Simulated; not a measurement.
# Magnetic state of FeNi3 from several starts

Wanted: the moments of FeNi3 and the energy of each order that was tried.

Calculated with an electronic-structure code; PBE; plane-wave spin-polarised DFT, collinear, default PAW files, self-consistent single point.

## Step 1: Set-up

The structure is cubic, space group Fm-3m (No. 225). Conventional cell: a = 5.581 Å, b = 5.581 Å, c = 5.581 Å, α = 90.00°, β = 90.00°, γ = 90.00°. Fe has 8 Ni at 2.42 Å nearest. Nearest to Ni lie 4 Fe at 2.42 Å and 4 Ni at 2.42 Å. Nearest to Ni lie 8 Ni at 2.42 Å. Farther neighbours are not listed.

## Step 2: Order 1, typed as ferro ++++

The density is converged from the given moments; the state reached depends on that start.

All moments start parallel, the simplest order.

input.yaml reads:

```yaml
crystal:
  lattice:
    - [0.0, 2.79036987, 2.79036987]
    - [2.79036987, 0.0, 2.79036987]
    - [2.79036987, 2.79036987, 0.0]
  atoms:
    - { symbol: Fe, position: [0.0, 0.0, 0.0], spin: 2.8 }
    - { symbol: Ni, position: [0.75, 0.75, 0.75], spin: 1.0 }
    - { symbol: Ni, position: [0.25, 0.25, 0.25], spin: 1.0 }
    - { symbol: Ni, position: [0.5, 0.5, 0.5], spin: 1.0 }
magnetization:
  spin_polarized: true
kpoints:
  mp_grid: { grid: [14, 14, 14] }
hamiltonian:
  xc: pbe
scf:
  occupations: { method: fermi_dirac, width: 0.15 }
  lower_state_search: "off"
checkpoint:
  write: ground.run
  compress: false
  write_wavefunctions: false
  write_every: 100000
output:
  write_density: true
  write_potential: true
  elf: true
  volumetric_format: npy
```

Started as:

```sh
$ dft run input.yaml --threads 2 --pin off --max-ram 5120MiB --backend cpu --events-out ev --progress --plain --runs-dir out
```

Numbers of over 12 decimals in the logs are rounded to 6 here.

Output:

```text
Engine: dft, aarch64-unknown-linux-gnu
Pseudopotentials: kind: paw
Pseudopotential: Fe, paw, valence charge 16, recommended cutoff 420 eV (normal), Fe.paw
Pseudopotential: Ni, paw, valence charge 18, recommended cutoff 420 eV (normal), Ni.paw
Functional definition: PBE
  parameter kappa = 0.804
  parameter beta = 0.066725
  exchange = pbe_x(kappa = kappa, mu = beta*pi^2/3)
  correlation = pbe_c(beta = beta)
Crystal: 4 atoms, lattice volume = 43.453 Å³
Basis set: ecut = 420 eV, 869 PW (Γ)
Bands: 46, of which v1, the nominal top of the filled ones, is band 35 counted from 1 (34 counted from 0)
Symmetry: 48 space group operations
Space group: Fm-3m (ITA 225), of the structure as read, at distance tolerance 3.5e-5 Å
Magnetic group: BNS 225.116 (UNI 1618), of the structure as read, at distance tolerance 3.5e-5 Å
k-points: 104 of 2744
Non-local potential: Fe, projectors of the file, l = 0: 3, l = 1: 2, l = 2: 3, l = 3: 1
Non-local potential: Ni, projectors of the file, l = 0: 3, l = 1: 2, l = 2: 3, l = 3: 1
PAW form: soft (Blöchl's): semilocal exchange-correlation on the pseudo side does not see the compensation charge
PAW one-centre angular grid: Fe, 590 points (default); XC on 64 Gauss nodes
PAW one-centre angular grid: Ni, 590 points (default); XC on 64 Gauss nodes
Initial density: superposition of atomic densities (chi_scale 0.1, normalization cell)
Starting moments: Σ|m| = 5.8 μB on 4 of 4 sites
Initial wavefunctions: pseudopotential atomic-orbital guess
Functional: x = pbe(κ = 0.804, μ = 0.219515), c = pbe(β = 0.066725)
SCF iter   1: F=—  HF=-21999.793104 eV  |F-HF|=—  |Δ(HF+E_count)|=         —  Δρ=1.24e-1 (↑3.47e-2 ↓1.24e-1)  dr2=8.64e0  dr2_m=1.22e0  M=4.535 μB ∫|m|=4.638 μB  β_m=0.30  ethr=3.10e-3  ⟨swp⟩=5.1  Hψ=29815  notcnv=0  defer=150
preconditioner: auto → Kerker (q_TF=auto, 2.954 Å⁻¹)  [metal: Δε(μ)=0.007 eV  Ē_g=9.643 eV  σ=0.150 eV  W_gap=0.01  n_scr=14 (ndim 8)  ℏωp=34.7 eV  f_vac=0.000  D(μ)=3.26/eV (n_scr^D=26)]
spin=Collinear: Kerker preconditioning applied to the charge; magnetization (m = ρ↑ − ρ↓) channel mixes plain (no charge-response kernel on spin).
SCF iter   2: F=—  HF=-22000.308330 eV  |F-HF|=—  |Δ(HF+E_count)|=   5.15e-1  Δρ=1.46e-1 (↑6.06e-2 ↓1.46e-1)  dr2=1.65e1  dr2_m=8.29e-1  M=4.552 μB ∫|m|=4.699 μB  β_m=0.30  ethr=3.10e-3  ⟨swp⟩=3.1  Hψ=17668  notcnv=0  defer=410
SCF iter   3: F=—  HF=-21999.627137 eV  |F-HF|=—  |Δ(HF+E_count)|=   6.81e-1  Δρ=6.30e-2 (↑1.25e-2 ↓6.30e-2)  dr2=1.24e0  dr2_m=5.15e-1  M=4.538 μB ∫|m|=4.751 μB  β_m=0.30  ethr=3.10e-3  ⟨swp⟩=3.2  Hψ=14859  notcnv=0  defer=409
SCF iter   4: F=—  HF=-21999.663963 eV  |F-HF|=—  |Δ(HF+E_count)|=   3.68e-2  Δρ=5.09e-2 (↑7.59e-3 ↓5.09e-2)  dr2=9.14e-1  dr2_m=3.17e-1  M=4.509 μB ∫|m|=4.755 μB  β_m=0.30  ethr=1.77e-3  ⟨swp⟩=1.7  Hψ=11664  notcnv=0  defer=401
SCF iter   5: F=—  HF=-21999.640856 eV  |F-HF|=—  |Δ(HF+E_count)|=   2.31e-2  Δρ=1.80e-2 (↑1.80e-2 ↓7.82e-3)  dr2=1.15e-1  dr2_m=4.13e-2  M=4.490 μB ∫|m|=4.765 μB  β_m=0.30  ethr=1.31e-3  ⟨swp⟩=2.0  Hψ=10479  notcnv=0  defer=401
SCF iter   6: F=—  HF=-21999.658027 eV  |F-HF|=—  |Δ(HF+E_count)|=   1.72e-2  Δρ=1.59e-2 (↑1.59e-2 ↓6.35e-3)  dr2=1.15e-1  dr2_m=2.83e-2  M=4.470 μB ∫|m|=4.771 μB  β_m=0.30  ethr=1.64e-4  ⟨swp⟩=1.9  Hψ=10273  notcnv=0  defer=402
Mixer restart at iter 6: flushing history
spin-set hold released at iteration 6 (site moments contracting): the magnetisation degrees of freedom join the quasi-Newton model from the next iteration; the mixer history was flushed
SCF iter   7: F=—  HF=-21999.671798 eV  |F-HF|=—  |Δ(HF+E_count)|=   1.38e-2  Δρ=2.15e-2 (↑6.59e-3 ↓2.15e-2)  dr2=1.08e-1  dr2_m=7.49e-2  M=4.451 μB ∫|m|=4.771 μB  β_m=0.32  ethr=1.64e-4  ⟨swp⟩=2.0  Hψ=10364  notcnv=0  defer=402
SCF iter   8: F=—  HF=-21999.677088 eV  |F-HF|=—  |Δ(HF+E_count)|=   5.29e-3  Δρ=1.41e-2 (↑1.41e-2 ↓9.22e-3)  dr2=1.90e-1  dr2_m=6.70e-3  M=4.441 μB ∫|m|=4.772 μB  β_m=0.05  ethr=1.55e-4  ⟨swp⟩=2.1  Hψ=12103  notcnv=0  defer=403
SCF iter   9: F=—  HF=-21999.672165 eV  |F-HF|=—  |Δ(HF+E_count)|=   4.92e-3  Δρ=8.02e-3 (↑8.02e-3 ↓7.05e-3)  dr2=1.81e-3  dr2_m=2.21e-2  M=4.436 μB ∫|m|=4.775 μB  β_m=0.08  ethr=1.55e-4  ⟨swp⟩=1.2  Hψ=10390  notcnv=0  defer=404
SCF iter  10: F=—  HF=-21999.678050 eV  |F-HF|=—  |Δ(HF+E_count)|=   5.89e-3  Δρ=5.06e-3 (↑5.06e-3 ↓5.00e-3)  dr2=5.03e-4  dr2_m=9.91e-3  M=4.411 μB ∫|m|=4.775 μB  β_m=0.25  ethr=2.59e-6  ⟨swp⟩=2.0  Hψ=13896  notcnv=0  defer=404
SCF iter  11: F=—  HF=-21999.681130 eV  |F-HF|=—  |Δ(HF+E_count)|=   3.08e-3  Δρ=3.24e-3 (↑8.85e-4 ↓3.24e-3)  dr2=4.96e-3  dr2_m=1.23e-3  M=4.375 μB ∫|m|=4.763 μB  β_m=0.38  ethr=7.19e-7  ⟨swp⟩=2.0  Hψ=16657  notcnv=0  defer=404
SCF iter  12: F=—  HF=-21999.681014 eV  |F-HF|=—  |Δ(HF+E_count)|=   1.16e-4  Δρ=1.45e-3 (↑6.37e-4 ↓1.45e-3)  dr2=1.17e-3  dr2_m=2.90e-4  M=4.369 μB ∫|m|=4.753 μB  β_m=0.51  ethr=7.19e-7  ⟨swp⟩=2.0  Hψ=14497  notcnv=0  defer=404
SCF iter  13: F=—  HF=-21999.681005 eV  |F-HF|=—  |Δ(HF+E_count)|=   9.72e-6  Δρ=7.81e-4 (↑2.94e-4 ↓7.81e-4)  dr2=1.28e-4  dr2_m=8.94e-5  M=4.364 μB ∫|m|=4.744 μB  β_m=0.75  ethr=7.19e-7  ⟨swp⟩=1.9  Hψ=11033  notcnv=0  defer=404
SCF iter  14: F=—  HF=-21999.681105 eV  |F-HF|=—  |Δ(HF+E_count)|=   1.00e-4  Δρ=1.13e-3 (↑3.91e-4 ↓1.13e-3)  dr2=8.04e-4  dr2_m=8.24e-5  M=4.360 μB ∫|m|=4.737 μB  β_m=0.88  ethr=1.83e-7  ⟨swp⟩=2.0  Hψ=14402  notcnv=0  defer=404  recentre
SCF iter  15: F=—  HF=-21999.681073 eV  |F-HF|=—  |Δ(HF+E_count)|=   3.14e-5  Δρ=3.14e-4 (↑8.41e-5 ↓3.14e-4)  dr2=5.53e-5  dr2_m=6.12e-6  M=4.358 μB ∫|m|=4.732 μB  β_m=0.94  ethr=1.83e-7  ⟨swp⟩=2.2  Hψ=12619  notcnv=0  defer=404
SCF iter  16: F=—  HF=-21999.681070 eV  |F-HF|=—  |Δ(HF+E_count)|=   3.43e-6  Δρ=1.15e-4 (↑3.57e-5 ↓1.15e-4)  dr2=8.39e-6  dr2_m=7.48e-7  M=4.358 μB ∫|m|=4.732 μB  β_m=0.97  ethr=7.89e-8  ⟨swp⟩=1.0  Hψ=9195  notcnv=0  defer=404
SCF iter  17: F=—  HF=-21999.681070 eV  |F-HF|=—  |Δ(HF+E_count)|=   2.74e-7  Δρ=4.96e-5 (↑2.71e-5 ↓4.96e-5)  dr2=2.28e-6  dr2_m=6.57e-8  M=4.357 μB ∫|m|=4.732 μB  β_m=0.75  ethr=1.20e-8  ⟨swp⟩=1.0  Hψ=9164  notcnv=0  defer=404
SCF iter  18: F=—  HF=-21999.681069 eV  |F-HF|=—  |Δ(HF+E_count)|=   8.49e-8  Δρ=2.77e-5 (↑1.35e-5 ↓2.77e-5)  dr2=6.05e-7  dr2_m=2.64e-8  M=4.357 μB ∫|m|=4.732 μB  β_m=0.88  ethr=3.26e-9  ⟨swp⟩=1.0  Hψ=9170  notcnv=0  defer=404
SCF iter  19: F=-21999.681069 eV  HF=-21999.681069 eV  |F-HF|=6.68e-8  |Δ(HF+E_count)|=   2.42e-8  Δρ=8.51e-6 (↑4.09e-6 ↓8.51e-6)  dr2=6.59e-8  dr2_m=2.15e-9  M=4.357 μB ∫|m|=4.732 μB  ethr=1.43e-10  ⟨swp⟩=7.2  Hψ=31731  notcnv=0
SCF 1 converged in 19 iterations: F = -21999.681069 eV  dr2 = 6.59e-8
  greatest PAW one-centre occupation: 1.002 electrons in one spin orbital (limit 2), on the Fe atom at site 0 (counted from 0), in its partial waves of l = 1
SCF converged after 19 iterations
Magnetization: 4.3574 μB (37.1787 up, 32.8213 down)
Absolute magnetization: 4.7341 μB (∫|ρ↑−ρ↓|, with the PAW one-centre terms)
Spin contamination: 0.1616 ħ² per cell (⟨S²⟩ above its minimum at these occupations)
Per-site moments (μB) at R_I (Å): [(2.758609, 0.996819), (0.666730, 0.996819), (0.666730, 0.996819), (0.369113, 0.996819)]
Free energy (F): -21999.681069 eV
Harris-Foulkes:  -21999.681069 eV  (|F-HF|=6.68e-8)
Internal energy: -21999.324433 eV  (E = F + TS)
E sigma→0 (E₀):  -21999.502751 eV
Entropy (-TS):   -0.356636 eV (-89.159 meV/atom)
Fermi energy:    18.700211 eV
--- Per-component energies (eV) ---
  E_band       = -1041.722981
  E_kinetic    = 1197.413801
  E_local      = -12345.943315  (includes V_loc(G=0)·N_el)
  E_nonlocal   = 2128.030687
  E_hartree    = 5167.660597
  E_xc         = -372.665449
  E_vxc        = -480.366156  (∫ρ·V_xc dr)
  E_paw        = -6256.687701  (= ΣΔE_a)
  E_vpaw       = -1876.182520  (= ΣTr[D̂ρ^β])
  E_aug_tail   = 0.002251  (compensation charges beyond the density's cutoff)
  E_ewald      = -11517.135303
  E_smearing   = -0.356636  (= −TS)
  E_closure    = -0.000000  (closes the sum)
  Σ components = -21999.681069   (vs F -21999.681069, Δ=0.00e0)
--- Band table (eV; the first three rows and the last of 208) ---
  k-point 0 ↑: bands = [... 31 lower, 17.5516, 17.8972, 17.8972, 18.2964, 18.2964, 18.2964, 26.7049, 26.7049, ... 7 higher]
  k-point 1 ↑: bands = [... 31 lower, 17.5484, 17.8888, 17.8888, 18.1905, 18.2796, 18.2796, 25.1380, 26.1023, ... 7 higher]
  k-point 2 ↑: bands = [... 31 lower, 17.5395, 17.8646, 17.8646, 17.8919, 18.2315, 18.2315, 23.5162, 25.5720, ... 7 higher]
  k-point 103 ↓: bands = [... 31 lower, 18.2642, 18.7205, 19.1254, 19.1706, 19.6189, 19.6941, 19.7152, 20.2497, ... 7 higher]
```

Wall time 20 s (2 threads of Arm Neoverse V1, shared host); peak memory 0.54 GiB.

In the SCF lines HF is the Harris–Foulkes energy and dr2 the Hartree energy of the density residual, in eV; the loop may stop once dr2 is under the threshold and the program's other checks hold. Hψ counts applications of the Hamiltonian.

Site moment by atom:

| atom | site moment (μB) |
| --- | --- |
| Fe1 | 2.76 |
| Ni2 | 0.67 |
| Ni3 | 0.67 |
| Ni4 | 0.37 |

The run ends ferromagnetic, with moments up to 2.76 μB.

Spin density in the ac plane of the conventional cell at fractional y = 0.000, with atoms of Fe and Ni within 0.2 Å of it.

Values in e/Å³, 15 rows by 15 columns, each cell a mean:
```
3.7 1.2 0.2 0.0 0.0 0.0 0.2 0.7 0.4 0.0 0.0 0.0 0.1 0.6 2.6
0.8 0.3 0.1 0.0 0.0 0.0 0.0 0.1 0.0 0.0 0.0 0.0 0.0 0.1 0.6
0.1 0.0 0.0 0.0 0.0 0.0 0.0 0.0 0.0 0.0 0.0 0.0 0.0 0.0 0.1
0.0 0.0 0.0 0.0 0.0 0.0 0.0 0.0 0.0 0.0 0.0 0.0 0.0 0.0 0.0
0.0 0.0 0.0 0.0 0.0 0.0 0.0 0.1 0.1 0.0 0.0 0.0 0.0 0.0 0.0
0.1 0.0 0.0 0.0 0.0 0.1 0.3 0.8 0.5 0.1 0.0 0.0 0.0 0.0 0.0
0.6 0.2 0.0 0.0 0.0 0.2 1.3 3.6 2.3 0.5 0.1 0.0 0.0 0.0 0.4
1.1 0.2 0.0 0.0 0.0 0.3 1.9 5.6 3.6 0.8 0.1 0.0 0.0 0.1 0.7
0.3 0.1 0.0 0.0 0.0 0.1 0.7 1.9 1.3 0.3 0.0 0.0 0.0 0.0 0.2
0.0 0.0 0.0 0.0 0.0 0.0 0.1 0.3 0.2 0.1 0.0 0.0 0.0 0.0 0.0
0.0 0.0 0.0 0.0 0.0 0.0 0.0 0.0 0.0 0.0 0.0 0.0 0.0 0.0 0.0
0.0 0.0 0.0 0.0 0.0 0.0 0.0 0.0 0.0 0.0 0.0 0.0 0.0 0.0 0.0
0.3 0.1 0.0 0.0 0.0 0.0 0.0 0.0 0.0 0.0 0.0 0.0 0.0 0.1 0.2
1.8 0.6 0.1 0.0 0.0 0.0 0.1 0.2 0.2 0.0 0.0 0.0 0.0 0.3 1.2
5.3 1.8 0.3 0.0 0.0 0.0 0.3 1.1 0.6 0.1 0.0 0.0 0.1 0.8 3.7
```
Columns run along a (5.6 Å), rows up along c (5.6 Å), edges of the conventional cell, whose origin can differ from the input's. Atoms in or near the plane, at fractional coordinates: Fe at (0.00, 0.00), Fe at (0.50, 0.50), Ni at (0.50, 0.00), Ni at (0.00, 0.50).

Valence density in the ac plane of the conventional cell at fractional y = 0.000, with atoms of Fe and Ni within 0.2 Å of it. It is the smooth field of the valence electrons, not physical close to the nuclei.

Values in e/Å³, 15 rows by 15 columns, each cell a mean:
```
19  6  1  0  0  1  8 28 16  2  0  0  0  3 14
 3  1  0  0  0  0  1  4  3  1  0  0  0  1  3
 0  0  0  0  0  0  0  0  0  0  0  0  0  0  0
 0  0  0  0  0  0  0  0  0  0  0  0  0  0  0
 0  0  0  0  0  0  0  0  0  0  0  0  0  0  0
 3  1  0  0  0  0  1  3  2  1  0  0  0  1  2
25  7  1  0  0  1  6 18 12  2  0  0  0  3 16
43 10  1  0  0  1 10 28 18  3  0  0  0  4 28
11  3  1  0  0  1  4 10  6  1  0  0  0  1  8
 1  1  0  0  0  0  1  1  1  0  0  0  0  0  1
 0  0  0  0  0  0  0  0  0  0  0  0  0  0  0
 0  0  0  0  0  0  0  0  0  0  0  0  0  0  0
 1  1  0  0  0  0  1  1  1  0  0  0  0  0  1
 9  3  1  0  0  1  3 10  7  1  0  0  0  1  6
27  9  1  0  0  1 11 43 25  3  0  0  0  3 19
```
Columns run along a (5.6 Å), rows up along c (5.6 Å), edges of the conventional cell, whose origin can differ from the input's. Atoms in or near the plane, at fractional coordinates: Fe at (0.00, 0.00), Fe at (0.50, 0.50), Ni at (0.50, 0.00), Ni at (0.00, 0.50).

ELF in the ac plane of the conventional cell at fractional y = 0.000, with atoms of Fe and Ni within 0.2 Å of it. It is the smooth field of the valence electrons, not physical close to the nuclei.

Ten even steps from '_' (0.16) to '@' (0.82), each cell a mean:
```
%%==__....__::++==..__..__::##
::..__....____....__..::..__::
____..::::..______....::::..__
....::....::......::::..::::..
____..::::..______..::::....__
..____....__..::::__..::..__..
++::__..____==%%**::__..__..==
**--__..____++@@%%::__..__..++
--..__....__--++==..__..____::
____..::::__________..::..____
....::..::::..____..::..::....
__..::::..::........::..::....
____..::::..________..::..____
++::__....__..--::____..__..==
@@++____..__--**++..__..__::%%
```
Columns run along a (5.6 Å), rows up along c (5.6 Å), edges of the conventional cell, whose origin can differ from the input's. Atoms in or near the plane, at fractional coordinates: Fe at (0.00, 0.00), Fe at (0.50, 0.50), Ni at (0.50, 0.00), Ni at (0.00, 0.50).

## Step 3: Start 2: antiferro q=(0,0,1/2) +−+−−++−

Wavevectors q are in fractions of the reciprocal vectors of the first cell as typed.

Now an order with opposed moments, at the same cutoff and smearing.

The cell is doubled to 8 atoms to hold this order.

input.yaml, the sections that differ from step 2:

```yaml
crystal:
  lattice:
    - [0.0, 2.79036987, 2.79036987]
    - [2.79036987, 0.0, 2.79036987]
    - [5.58073974, 5.58073974, 0.0]
  atoms:
    - { symbol: Fe, position: [0.0, 0.0, 0.0], spin: 2.8 }
    - { symbol: Fe, position: [0.0, 0.0, 0.5], spin: -2.8 }
    - { symbol: Ni, position: [0.75, 0.75, 0.375], spin: 1.0 }
    - { symbol: Ni, position: [0.75, 0.75, 0.875], spin: -1.0 }
    - { symbol: Ni, position: [0.25, 0.25, 0.125], spin: -1.0 }
    - { symbol: Ni, position: [0.25, 0.25, 0.625], spin: 1.0 }
    - { symbol: Ni, position: [0.5, 0.5, 0.25], spin: 1.0 }
    - { symbol: Ni, position: [0.5, 0.5, 0.75], spin: -1.0 }
kpoints:
  mp_grid: { grid: [14, 14, 7] }
# magnetization, hamiltonian, scf, checkpoint: as in step 2
# output: removed
```

Output:

```text
band count auto-derived: 92 (N_el = 140.0; filled up to band 70; 91 by the electrons, moments and atoms)
[...]
Crystal: 8 atoms, lattice volume = 86.905 Å³
Basis set: ecut = 420 eV, 1731 PW (Γ)
Bands: 92, of which v1, the nominal top of the filled ones, is band 70 counted from 1 (69 counted from 0)
Symmetry: 6 space group operations
[...]
k-points: 144 of 1372 (time reversal used)
[...]
Starting moments: Σ|m| = 11.6 μB on 8 of 8 sites
Starting magnetic order: antiferromagnet; a translation exchanges its spin sublattices: spin-degenerate at every k-point
[...]
SCF iter   1: F=—  HF=-43999.148086 eV  |F-HF|=—  |Δ(HF+E_count)|=         —  Δρ=1.14e-1 (↑1.14e-1 ↓1.14e-1)  dr2=2.21e1  dr2_m=5.06e0  M=0.000 μB ∫|m|=8.163 μB  β_m=0.30  ethr=3.10e-3  ⟨swp⟩=4.8  Hψ=40528  notcnv=0  defer=538
[...]
SCF iter  24: F=-43999.086651 eV  HF=-43999.086651 eV  |F-HF|=3.81e-8  |Δ(HF+E_count)|=   8.84e-9  Δρ=4.06e-6 (↑4.06e-6 ↓4.06e-6)  dr2=3.81e-8  dr2_m=1.41e-9  M=0.000 μB ∫|m|=6.758 μB  ethr=7.14e-11  ⟨swp⟩=3.1  Hψ=33423  notcnv=0
SCF 1 converged in 24 iterations: F = -43999.086651 eV  dr2 = 3.81e-8
[...]
SCF converged after 24 iterations
Magnetization: 0.0000 μB (70.0000 up, 70.0000 down)
Absolute magnetization: 6.7755 μB (∫|ρ↑−ρ↓|, with the PAW one-centre terms)
[...]
Per-site moments (μB) at R_I (Å): [(2.726890, 0.996819), (-2.726890, 0.996819), (-0.201844, 0.996819), (0.201844, 0.996819), (0.201836, 0.996819), (-0.201836, 0.996819), (1.0872980243281226e-5, 0.996819), (-1.0872980243261584e-5, 0.996819)]
Free energy (F): -43999.086651 eV
[...]
Internal energy: -43998.295950 eV  (E = F + TS)
E sigma→0 (E₀):  -43998.691300 eV
Entropy (-TS):   -0.790702 eV (-98.838 meV/atom)
Fermi energy:    18.668418 eV
[...]
```

Run time: 2.3 min. Hardware: 2 threads; peak memory 1.4 GiB.

Site moment by atom:

| atom | site moment (μB) |
| --- | --- |
| Fe1 | 2.73 |
| Fe2 | -2.73 |
| Ni3 | -0.20 |
| Ni4 | 0.20 |
| Ni5 | 0.20 |
| Ni6 | -0.20 |
| Ni7 | 0.00 |
| Ni8 | 0.00 |

The run ends antiferromagnetic, with moments up to 2.73 μB; some typed moments turned over, 34.4 meV an atom above the first run in free energy.

## Step 4: Start 3: antiferro q=(0,0,1/2) +−+−+−+−

A self-consistent run from these starting moments shows which magnetic state they lead to.

This order needs a doubled cell of 8 atoms.

Edit input.yaml of step 3 so:

```diff
@@ -10,4 +10,4 @@
     - { symbol: Ni, position: [0.75, 0.75, 0.875], spin: -1.0 }
-    - { symbol: Ni, position: [0.25, 0.25, 0.125], spin: -1.0 }
-    - { symbol: Ni, position: [0.25, 0.25, 0.625], spin: 1.0 }
+    - { symbol: Ni, position: [0.25, 0.25, 0.125], spin: 1.0 }
+    - { symbol: Ni, position: [0.25, 0.25, 0.625], spin: -1.0 }
     - { symbol: Ni, position: [0.5, 0.5, 0.25], spin: 1.0 }
```

Output:

```text
[...]
Crystal: 8 atoms, lattice volume = 86.905 Å³
Basis set: ecut = 420 eV, 1731 PW (Γ)
Bands: 92, of which v1, the nominal top of the filled ones, is band 70 counted from 1 (69 counted from 0)
Symmetry: 6 space group operations
[...]
k-points: 144 of 1372 (time reversal used)
[...]
Starting moments: Σ|m| = 11.6 μB on 8 of 8 sites
[...]
Per-site moments (μB) at R_I (Å): [(2.726888, 0.996819), (-2.726888, 0.996819), (-0.201827, 0.996819), (0.201827, 0.996819), (0.201825, 0.996819), (-0.201825, 0.996819), (7.245778927154772e-7, 0.996819), (-7.245778926952557e-7, 0.996819)]
Free energy (F): -43999.086651 eV
[...]
Internal energy: -43998.295947 eV  (E = F + TS)
E sigma→0 (E₀):  -43998.691299 eV
Entropy (-TS):   -0.790704 eV (-98.838 meV/atom)
Fermi energy:    18.668396 eV
[...]
[key lines of the parts left out:]
SCF converged after 25 iterations
Magnetization: 0.0000 μB (70.0000 up, 70.0000 down)
```

Elapsed: 2.3 min, on 2 threads; peak memory 1.4 GiB.

[end of part 1 of 2]

[Logs and program files are shortened in this print: banners, set-up blocks, solver, clock and traceback lines can be left out without a mark of their own.]

[Logs are printed without paths, hosts, clocks, repeated set-up lines and the standing remarks that a program may print on its own settings, such as how far it seeks lower states.]

[Hosts, paths, dates, database ids (printed as entryN), source tags and the programs' standing remarks are cut or masked in the printed files.]

[Where a cell is said to come from a database of computed structures, the database is the Materials Project.]
